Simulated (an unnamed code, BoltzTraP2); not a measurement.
# Band extrema and thermoelectric coefficients of CuCl

How do electrons and holes move in CuCl? Find the band edges, their curvature and the transport coefficients against doping.

Method: DFT LDA, scalar-relativistic, plane waves, PAW, in the unnamed code.

## 1. Starting point

The structure is trigonal, space group R3m (No. 160). Conventional cell: a = 3.834 Å, b = 3.834 Å, c = 9.206 Å, α = 90.00°, β = 90.00°, γ = 120.00°. Nearest to Cu lie 4 Cl at 2.32 to 2.38 Å. Cl has 4 Cu at 2.32 to 2.38 Å nearest. Farther neighbours and most contacts between anions are not listed.

## 2. A first look on a coarse mesh

A coarse mesh with broad smearing shows cheaply whether there is a gap and how far the cell is from rest. The later settings follow from it.

Input file input.yaml:

```yaml
crystal:
  lattice:
    - [1.917159, 1.106872, 3.06856]
    - [-1.917159, 1.106872, 3.06856]
    - [0.0, -2.213745, 3.06856]
  atoms:
    - { symbol: Cu, position: [0.987294, 0.987294, 0.987294] }
    - { symbol: Cl, position: [0.245706, 0.245706, 0.245706] }
kpoints:
  mp_grid: { grid: [6, 6, 6] }
hamiltonian:
  xc: lda
scf:
  occupations: { method: gaussian, width: 0.1 }
output:
  forces: true
  stress: true
  eigenvalues: true
```

The run is started by

```bash
> dft run input.yaml --threads 2 --pin off --max-ram 5120MiB --backend cpu --events-out ev --progress --plain --runs-dir out
```

Numbers of over 12 decimals in the logs are rounded to 6 here.

The log of the run:

```text
Engine: dft, aarch64-unknown-linux-gnu
Pseudopotentials: kind: paw
Pseudopotential: Cu, paw, valence charge 19, recommended cutoff 420 eV (normal), Cu.paw
Pseudopotential: Cl, paw, valence charge 7, recommended cutoff 420 eV (normal), Cl.paw
Functional definition: SPW92
  exchange = slater_x
  correlation = pw_c
Crystal: 2 atoms, lattice volume = 39.070 Å³
Basis set: ecut = 420 eV, 749 PW (Γ)
Bands: 17, of which v1, the nominal top of the filled ones, is band 13 counted from 1 (12 counted from 0)
Symmetry: 6 space group operations
Space group: R3m (ITA 160), of the structure as read, at distance tolerance 3.4e-5 Å
k-points: 32 of 216 (time reversal used)
Non-local potential: Cu, projectors of the file, l = 0: 3, l = 1: 2, l = 2: 3, l = 3: 1
Non-local potential: Cl, projectors of the file, l = 0: 2, l = 1: 2, l = 2: 2
PAW form: soft (Blöchl's): semilocal exchange-correlation on the pseudo side does not see the compensation charge
PAW frozen core: Cu, regenerated for the run's functional, and the local potential with it (the file was generated under x = pbe(κ = 0.804, μ = 0.219515), c = pbe(β = 0.066725))
PAW frozen core: Cl, regenerated for the run's functional, and the local potential with it (the file was generated under x = pbe(κ = 0.804, μ = 0.219515), c = pbe(β = 0.066725))
PAW one-centre angular grid: Cu, 590 points (default); XC on 64 Gauss nodes
PAW one-centre angular grid: Cl, 110 points (default); XC on 64 Gauss nodes
Initial density: superposition of atomic densities (neutral atoms: chi_scale 0, normalization atom), corrected by the library's trained network
Initial wavefunctions: pseudopotential atomic-orbital guess
Functional: x = slater, c = lda
SCF iter   1: F=—  HF=-7600.503508 eV  |F-HF|=—  |Δ(HF+E_count)|=         —  Δρ=1.62e-2  dr2=5.67e-2  ethr=1.77e-3  ⟨swp⟩=5.2  Hψ=2723  notcnv=0
preconditioner: auto → none  [insulator: Δε(μ)=0.239 eV  Ē_g=10.264 eV  σ=0.100 eV  W_gap=0.90  n_scr=14 (ndim 8)  ℏωp=25.2 eV  f_vac=0.139  D(μ)=0.04/eV (n_scr^D=0)  ε∞_Penn≈7.0]
SCF iter   2: F=—  HF=-7600.506061 eV  |F-HF|=—  |Δ(HF+E_count)|=   2.55e-3  Δρ=1.56e-2  dr2=6.15e-2  ethr=2.18e-4  ⟨swp⟩=2.0  Hψ=1309  notcnv=0
SCF iter   3: F=—  HF=-7600.488672 eV  |F-HF|=—  |Δ(HF+E_count)|=   1.74e-2  Δρ=4.02e-3  dr2=2.82e-3  ethr=2.18e-4  ⟨swp⟩=2.1  Hψ=864  notcnv=0
SCF iter   4: F=—  HF=-7600.488175 eV  |F-HF|=—  |Δ(HF+E_count)|=   4.97e-4  Δρ=1.22e-3  dr2=2.32e-4  ethr=1.09e-5  ⟨swp⟩=2.0  Hψ=960  notcnv=0
SCF iter   5: F=—  HF=-7600.488128 eV  |F-HF|=—  |Δ(HF+E_count)|=   4.73e-5  Δρ=8.45e-5  dr2=1.66e-6  ethr=8.92e-7  ⟨swp⟩=1.0  Hψ=544  notcnv=0
SCF iter   6: F=—  HF=-7600.488124 eV  |F-HF|=—  |Δ(HF+E_count)|=   3.59e-6  Δρ=1.03e-5  dr2=2.92e-8  ethr=3.85e-10  ⟨swp⟩=3.5  Hψ=2349  notcnv=0
SCF iter   7: F=-7600.488124 eV  HF=-7600.488124 eV  |F-HF|=3.07e-10  |Δ(HF+E_count)|=   6.46e-9  Δρ=2.87e-6  dr2=1.51e-9  ethr=1.12e-10  ⟨swp⟩=1.9  Hψ=1593  notcnv=0
SCF 1 converged in 7 iterations: F = -7600.488124 eV  dr2 = 1.51e-9
  greatest PAW one-centre occupation: 1.000 electrons in one spin orbital (limit 2), on the Cu atom at site 0 (counted from 0), in its partial waves of l = 1
SCF converged after 7 iterations
Free energy (F): -7600.488124 eV
Harris-Foulkes:  -7600.488124 eV  (|F-HF|=3.07e-10)
Internal energy: -7600.488111 eV  (E = F + TS)
E sigma→0 (E₀):  -7600.488118 eV
Entropy (-TS):   -0.000013 eV (-0.007 meV/atom)
Fermi energy:    7.364953 eV
--- Per-component energies (eV) ---
  E_band       = -522.155118
  E_kinetic    = 461.856131
  E_local      = -5846.883688  (includes V_loc(G=0)·N_el)
  E_nonlocal   = 441.178715
  E_hartree    = 2565.870220
  E_xc         = -192.086087
  E_vxc        = -233.206257  (∫ρ·V_xc dr)
  E_paw        = -2232.928278  (= ΣΔE_a)
  E_vpaw       = -476.839510  (= ΣTr[D̂ρ^β])
  E_aug_tail   = 0.000301  (compensation charges beyond the density's cutoff)
  E_ewald      = -2798.135576
  E_core_change = 0.640152  (= ΣΔE_core)
  E_smearing   = -0.000013  (= −TS)
  E_closure    = -0.000000  (closes the sum)
  Σ components = -7600.488124   (vs F -7600.488124, Δ=0.00e0)
--- Forces (eV/Å), atoms counted from 1 ---
  atom   1  Cu    -0.00000000    -0.00000000     0.04801267
  atom   2  Cl     0.00000000     0.00000000    -0.04801445
  max |Σ_I F_I| component: 1.78e-6 eV/Å
--- Stress (GPa, compression-positive) ---
       -6.002103       0.000000       0.000000
        0.000000      -6.002103      -0.000000
        0.000000      -0.000000      -5.462370
  P = ⅓ Tr σ = -5.8222 GPa (-58.222 kbar)
--- Band table (eV; the first three rows and the last of 32) ---
  k-point 0: bands = [... 9 lower, 5.5329, 7.0284, 7.1568, 7.1568, 7.5574, 13.6246, 13.6246, 13.9429]
  k-point 1: bands = [... 9 lower, 5.5237, 6.5331, 6.9469, 6.9898, 8.6056, 13.1818, 14.0107, 14.1781]
  k-point 2: bands = [... 9 lower, 5.5643, 5.9055, 6.6438, 6.7045, 9.7151, 13.2447, 14.2704, 14.3742]
  k-point 31: bands = [... 9 lower, 5.6210, 5.7344, 6.6138, 6.6138, 9.7613, 13.9081, 13.9830, 13.9830]
```

Run time: 1.7 s. Hardware: 2 threads of Arm Neoverse V2, shared host; peak memory 0.28 GiB.

This step gave:

```
free energy                         : -7600.4881 eV
pressure                            : -5.822 GPa
energy per atom                     : -3800.2441 eV
volume per atom                     : 19.53 Å³
VBM k                               : 0, 0, 0
CBM k                               : 0, 0, 0
gap on the ground-state mesh        : 0.4007 eV
direct gap on the ground-state mesh : 0.4007 eV
```

The cell starts stretched (-5.8 GPa), and the mesh shows a gap of 0.40 eV.

## 3. Relaxing the structure, k-mesh 12×12×12

Gaps and masses hang on the geometry, which is therefore relaxed at this level first.

input.yaml, the sections that differ from step 2:

```yaml
kpoints:
  mp_grid: { grid: [12, 12, 12] }
scf:
  occupations: { method: gaussian, width: 0.02 }
output:
  forces: true
  stress: true
  eigenvalues: true
  write_density: true
  write_potential: true
  elf: true
  volumetric_format: npy
relax:
  adjacent_minimum: "off"
  f_tol: 0.005
  max_steps: 80
  cell: { stress_tol: 0.05 }
# crystal, hamiltonian: as in step 2
```

The log of the run:

```text
[...]
Crystal: 2 atoms, lattice volume = 39.070 Å³
Basis set: ecut = 420 eV, 749 PW (Γ)
Bands: 17, of which v1, the nominal top of the filled ones, is band 13 counted from 1 (12 counted from 0)
Symmetry: 6 space group operations
[...]
k-points: 189 of 1728 (time reversal used)
[...]
SCF iter   1: F=—  HF=-7600.504933 eV  |F-HF|=—  |Δ(HF+E_count)|=         —  Δρ=1.63e-2  dr2=5.75e-2  ethr=1.77e-3  ⟨swp⟩=6.0  Hψ=16791  notcnv=0
[...]
SCF iter   7: F=-7600.489415 eV  HF=-7600.489415 eV  |F-HF|=3.74e-10  |Δ(HF+E_count)|=   7.11e-9  Δρ=2.89e-6  dr2=1.59e-9  ethr=1.23e-10  ⟨swp⟩=5.0  Hψ=17737  notcnv=0
SCF 1 converged in 7 iterations: F = -7600.489415 eV  dr2 = 1.59e-9
[...]
relax step   1: F+E_penalty+E_count = -7600.48941527 eV  Δ(F+E_penalty+E_count) = +0.000e0 eV  max|allowed force component| = 4.946e-2 eV/Å  Δτ_max = 0.0000 Å  P = -5.827 GPa  Ω = 39.070 Å³  (7 SCF iters, dr2 threshold 1.00e-7 eV, accepted)
Crystal: 2 atoms, lattice volume = 37.374 Å³
Basis set: ecut = 420 eV, 725 PW (Γ)
[...]
iter 1 solved again at ethr=7.58e-6 eV; its pass at ethr=3.10e-3 eV (dr2=1.97e-3 eV) is discarded
[...]
SCF iter   6: F=-7600.541050 eV  HF=-7600.541050 eV  |F-HF|=3.68e-9  |Δ(HF+E_count)|=   2.59e-7  Δρ=8.26e-6  dr2=1.02e-8  ethr=7.69e-10  ⟨swp⟩=7.0  Hψ=20098  notcnv=0
SCF 2 converged in 6 iterations: F = -7600.541050 eV  dr2 = 1.02e-8
relax step   2: F+E_penalty+E_count = -7600.54104997 eV  Δ(F+E_penalty+E_count) = -5.163e-2 eV  max|allowed force component| = 5.913e-2 eV/Å  Δτ_max = 0.0028 Å  P = -3.670 GPa  Ω = 37.374 Å³  energy of the carried Pulay correction = +4.663e-4 eV  (6 SCF iters, dr2 threshold 2.00e-7 eV, accepted)
Crystal: 2 atoms, lattice volume = 34.774 Å³
Basis set: ecut = 420 eV, 675 PW (Γ)
[...]
SCF iter   6: F=-7600.566176 eV  HF=-7600.566176 eV  |F-HF|=7.00e-9  |Δ(HF+E_count)|=   3.89e-9  Δρ=8.80e-6  dr2=2.01e-8  ethr=7.69e-10  ⟨swp⟩=8.7  Hψ=21029  notcnv=0
SCF 3 converged in 6 iterations: F = -7600.566176 eV  dr2 = 2.01e-8
relax step   3: F+E_penalty+E_count = -7600.56617552 eV  Δ(F+E_penalty+E_count) = -2.513e-2 eV  max|allowed force component| = 4.121e-2 eV/Å  Δτ_max = 0.0095 Å  P = +1.151 GPa  Ω = 34.774 Å³  energy of the carried Pulay correction = +1.223e-3 eV  (6 SCF iters, dr2 threshold 2.00e-7 eV, accepted)
[...]
relax step   4: F+E_penalty+E_count = -7600.56801521 eV  Δ(F+E_penalty+E_count) = -1.840e-3 eV  max|allowed force component| = 4.412e-2 eV/Å  Δτ_max = 0.0017 Å  P = -0.085 GPa  Ω = 35.340 Å³  energy of the carried Pulay correction = +1.053e-3 eV  (5 SCF iters, dr2 threshold 2.00e-7 eV, accepted)
[...]
relax step   5: F+E_penalty+E_count = -7600.56886948 eV  Δ(F+E_penalty+E_count) = -8.543e-4 eV  max|allowed force component| = 1.761e-2 eV/Å  Δτ_max = 0.0133 Å  P = -0.034 GPa  Ω = 35.321 Å³  energy of the carried Pulay correction = +1.059e-3 eV  (6 SCF iters, dr2 threshold 1.22e-7 eV, accepted)
[...]
relax step   6: F+E_penalty+E_count = -7600.56910070 eV  Δ(F+E_penalty+E_count) = -2.312e-4 eV  max|allowed force component| = 8.756e-4 eV/Å  Δτ_max = 0.0095 Å  P = +0.002 GPa  Ω = 35.307 Å³  energy of the carried Pulay correction = +1.063e-3 eV  (7 SCF iters, dr2 threshold 1.94e-8 eV, accepted)
[...]
SCF iter   6: F=-7600.567960 eV  HF=-7600.567960 eV  |F-HF|=0.00e0  |Δ(HF+E_count)|=  1.41e-10  Δρ=1.86e-7  dr2=3.49e-12  ethr=1.00e-12  ⟨swp⟩=4.1  Hψ=15303  notcnv=0
SCF 7 converged in 6 iterations: F = -7600.567960 eV  dr2 = 3.49e-12
relax step   7: F+E_penalty+E_count = -7600.56796004 eV  Δ(F+E_penalty+E_count) = +1.141e-3 eV  max|allowed force component| = 9.544e-4 eV/Å  Δτ_max = 0.0000 Å  P = +0.006 GPa  Ω = 35.307 Å³  stress off target by 4.07e-2 GPa  SCF on the basis re-selected at this cell (its energy is not comparable with the rows above)  (6 SCF iters)
basis re-selected at this cell: Δ(F+E_penalty+E_count) = +1.141e-3 eV, ΔP = +0.004 GPa vs the last step (what re-selecting the basis moved, of the pressure what is left beyond the Pulay correction that the steps carried, after the strain that the cell walked since its last selection, with what the two solves' SCF thresholds leave and, on support functions, any second-order correction that the steps lacked; it is no measure of the basis error at this ecutwfc). The dense FFT grid was sized anew with the basis: this SCF ran on 25×25×25 points, the steps before it on 27×27×27, so part of this shift can come from that change (see relax.cell in the input reference). [rest of the remark cut]
SCF converged after 6 iterations
Free energy (F): -7600.567960 eV
[...]
Internal energy: -7600.567960 eV  (E = F + TS)
E sigma→0 (E₀):  -7600.567960 eV
Fermi energy:    8.900485 eV
[...]
--- Forces (eV/Å), atoms counted from 1 ---
  atom   1  Cu    -0.00000000    -0.00000000     0.00095435
  atom   2  Cl    -0.00000000     0.00000000    -0.00095448
  max |Σ_I F_I| component: 1.37e-7 eV/Å
--- Stress (GPa, compression-positive) ---
       -0.011470      -0.000000      -0.000000
        0.000000      -0.011470      -0.000000
       -0.000000      -0.000000       0.040733
  P = ⅓ Tr σ = 0.0059 GPa (0.059 kbar)
--- Band table (eV; the first three rows and the last of 189) ---
  k-point 0: bands = [... 9 lower, 6.6014, 8.5806, 8.5848, 8.5848, 9.2157, 15.1154, 15.1154, 15.1439]
  k-point 1: bands = [... 9 lower, 6.5953, 8.3018, 8.5361, 8.5388, 9.6183, 14.9616, 15.2268, 15.2507]
  k-point 2: bands = [... 9 lower, 6.5854, 7.8788, 8.4129, 8.4130, 10.3189, 14.6877, 15.4875, 15.5058]
  k-point 188: bands = [... 9 lower, 6.6910, 6.7687, 7.8388, 7.8388, 11.5132, 15.6011, 15.6011, 15.7801]
--- Relaxed structure (6 steps of the walk, 6 accepted, 1 SCFs on fresh bases) ---
  F+E_penalty+E_count = -7600.56796004 eV   max|allowed force component| = 9.544e-4 eV/Å   (the final SCF, on the basis selected at the relaxed cell)
  cell:  # Å, volume = 35.3065 Å³
    - [1.842262, 1.063631, 3.003041]
    - [-1.842262, 1.063631, 3.003041]
    - [0, -2.127262, 3.003041]
  atoms:
    - { symbol: Cu, position: [0.991288, 0.991288, 0.991288] }
    - { symbol: Cl, position: [0.241712, 0.241712, 0.241712] }
```

It took 47 s on 2 threads; peak memory 0.43 GiB; 93 s of CPU time.

The steps of the relaxation:

| step | energy less that of the first step (eV) | largest force component (eV/Å) | pressure (GPa) | volume (Å³) |
| --- | --- | --- | --- | --- |
| 1 | 0.0000 | 0.0495 | -5.83 | 39.07 |
| 2 | -0.0516 | 0.0591 | -3.67 | 37.37 |
| 3 | -0.0768 | 0.0412 | 1.15 | 34.77 |
| 4 | -0.0786 | 0.0441 | -0.09 | 35.34 |
| 5 | -0.0795 | 0.0176 | -0.03 | 35.32 |
| 6 | -0.0797 | 0.0009 | 0.00 | 35.31 |
| 7* | -0.0785 | 0.0010 | 0.01 | 35.31 |

Relaxation steps marked * repeat the geometry before them on a plane-wave basis chosen anew for their cell, so energy and pressure can jump there.

The run keeps the 6 symmetry operations that it works with, so distortions that break them were not tested.

| cell as run | before | after | change |
| --- | --- | --- | --- |
| a (Å) | 3.784 | 3.680 | -2.7 % |
| b (Å) | 3.784 | 3.680 | -2.7 % |
| c (Å) | 3.784 | 3.680 | -2.7 % |
| α (°) | 60.89 | 60.08 | -1.3 % |
| β (°) | 60.89 | 60.08 | -1.3 % |
| γ (°) | 60.89 | 60.08 | -1.3 % |
| volume (Å³/atom) | 19.53 | 17.65 | -9.6 % |

The atoms that moved most (Å, as changes of fractional coordinates times the final cell):

| atom | dx | dy | dz | length |
| --- | --- | --- | --- | --- |
| Cu1 | 0.000 | 0.000 | 0.036 | 0.036 |
| Cl2 | 0.000 | 0.000 | -0.036 | 0.036 |

Final coordinates:

```cif
data_structure
_symmetry_space_group_name_H-M 'P 1'
_symmetry_Int_Tables_number 1
_cell_length_a 3.6801
_cell_length_b 3.6801
_cell_length_c 3.6801
_cell_angle_alpha 60.079
_cell_angle_beta 60.079
_cell_angle_gamma 60.079
_cell_volume 35.31
loop_
_atom_site_label
_atom_site_type_symbol
_atom_site_fract_x
_atom_site_fract_y
_atom_site_fract_z
_atom_site_occupancy
Cu1 Cu 0.99129 0.99129 0.99129 1
Cl2 Cl 0.24171 0.24171 0.24171 1
```

This step gave:

```yaml
free_energy: -7600.5680 eV
pressure: 0.005931 GPa
energy_per_atom: -3800.2840 eV
volume_per_atom: 17.65 Å³
gap_on_the_ground_state_mesh: 0.6309 eV
direct_gap_on_the_ground_state_mesh: 0.6309 eV
```

Valence density in the ac plane of the conventional cell at fractional y = 0.000, with atoms of Cu and Cl within 0.2 Å of it. It is the smooth field of the valence electrons, not physical close to the nuclei.

Ten steps, logarithmic in the rise over the least value, from '0' (0 e/Å³) to '9' (45 e/Å³), each cell a mean:
```
98521000001369
54211111111135
11000011100011
00000000000000
00000000000000
00000000000000
00000000000000
00000011000000
00000111100000
00000111110000
00000111100000
00000000000000
00000000000000
00000000000000
00000000000000
11100000000111
33211000001223
12321000001232
13321000001232
33210000001123
21100000000112
21100000000011
64210000000135
98520000001369
```
Columns run along a (3.7 Å), rows up along c (9.0 Å), edges of the conventional cell, whose origin can differ from the input's. Atoms in or near the plane, at fractional coordinates: Cu at (0.00, 0.99), Cl at (0.00, 0.24).

ELF in the ac plane of the conventional cell at fractional y = 0.000, with atoms of Cu and Cl within 0.2 Å of it. It is the smooth field of the valence electrons, not physical close to the nuclei.

Ten even steps from '_' (0.01) to '@' (0.84), each cell a mean:
```
%%**::..::==****++--..::==##
==--::..--**##%%##==::..::--
::....::--**##%%##++--....::
........--++****++==::......
________..::::--::....______
__________..........________
________..............______
______..................____
______..::::----::::::..____
______::--++++++++==--..____
______::==**####**++--..____
______..--++****++==::..____
________..::----::::..______
..________..........________
++==--................::--==
%%%%##++::..........--**%%%%
@@@@@@%%==::......::**@@@@@@
++##@@@@**::......==%%@@@@**
++##@@@@##--......==%%@@@@**
@@@@@@%%**::____..--##@@@@@@
####**++--..______..--++####
::::::....__________..::::::
----::..................::--
@@**--....::----::....::==##
```
Columns run along a (3.7 Å), rows up along c (9.0 Å), edges of the conventional cell, whose origin can differ from the input's. Atoms in or near the plane, at fractional coordinates: Cu at (0.00, 0.99), Cl at (0.00, 0.24).

Electrostatic potential energy in the ac plane of the conventional cell at fractional y = 0.000, with atoms of Cu and Cl within 0.2 Å of it. With pseudopotentials it is smooth inside the atoms' cores, unlike the true potential.

Ten even steps from '0' (-44 eV) to '9' (13 eV), each cell a mean:
```
00268999998510
23589999999742
78899999999987
99999999999999
99999999999999
99999999999999
99999999999999
99999998999999
99999988899999
99999988899999
99999998999999
99999999999999
99999999999999
99999999999999
99999999999999
78899999999988
13589999998742
00268999998510
00269999998510
23689999999742
78899999999987
77899999999987
13589999999742
00269999998510
```
Columns run along a (3.7 Å; values clipped at the 3rd and 97th percentile), rows up along c (9.0 Å), edges of the conventional cell, whose origin can differ from the input's. Atoms in or near the plane, at fractional coordinates: Cu at (0.00, 0.99), Cl at (0.00, 0.24).

## 4. Relaxation, k-mesh 9×9×9

This relaxation starts from the cell in which the run before ended, with a plane-wave basis chosen for that cell.

input.yaml, the sections that differ from step 3:

```yaml
crystal:
  lattice:
    - [1.8422623635, 1.0636305084, 3.0030414299]
    - [-1.8422623635, 1.0636305084, 3.0030414299]
    - [0.0, -2.127261506, 3.0030412566]
  atoms:
    - { symbol: Cu, position: [0.9912879633, 0.9912879633, 0.9912879633] }
    - { symbol: Cl, position: [0.2417120367, 0.2417120367, 0.2417120367] }
kpoints:
  mp_grid: { grid: [9, 9, 9] }
# hamiltonian, scf, output, relax: as in step 3
```

The log of the run:

```text
[...]
Crystal: 2 atoms, lattice volume = 35.307 Å³
Basis set: ecut = 420 eV, 701 PW (Γ)
Bands: 17, of which v1, the nominal top of the filled ones, is band 13 counted from 1 (12 counted from 0)
Symmetry: 6 space group operations
[...]
k-points: 85 of 729 (time reversal used)
[...]
k-point 84: bands = [... 9 lower, 6.6658, 6.8018, 7.6516, 7.8012, 11.9964, 14.8231, 15.8883, 16.1173]
--- Relaxed structure (1 steps of the walk, 1 accepted, 1 SCFs on fresh bases) ---
[...]
cell:  # Å, volume = 35.3065 Å³
    - [1.842262, 1.063631, 3.003041]
    - [-1.842262, 1.063631, 3.003041]
    - [0.0, -2.127262, 3.003041]
  atoms:
    - { symbol: Cu, position: [0.991288, 0.991288, 0.991288] }
    - { symbol: Cl, position: [0.241712, 0.241712, 0.241712] }
[key lines of the parts left out:]
SCF converged after 5 iterations
Free energy (F): -7600.567890 eV
Fermi energy:    8.900651 eV
P = ⅓ Tr σ = 0.0053 GPa (0.053 kbar)
```

Run time: 6.7 s. Hardware: 2 threads; peak memory 0.35 GiB; 13 s of CPU time.

Little changed from the start: no atom moved by 0.005 Å and no cell edge by 0.1 %.

Numbers from this step:

| Quantity | Value |
| --- | --- |
| free energy | -7600.5679 eV |
| pressure | 0.005330 GPa |
| energy per atom | -3800.2839 eV |
| gap on the ground-state mesh | 0.6307 eV |
| direct gap on the ground-state mesh | 0.6307 eV |

The value for the gap on the ground-state mesh stays at 0.631 eV, as in step 3 (changed since: k-mesh 9×9×9).

(Continued in part 2 of 3.)

[Launcher and loader lines and one remark on files are left out of these logs.]

[Logs are printed without paths, hosts, clocks, repeated set-up lines and the standing remarks that a program may print on its own settings, such as how far it seeks lower states.]

[Hosts, paths, dates, database ids (printed as entryN), source tags and the programs' standing remarks are cut or masked in the printed files.]
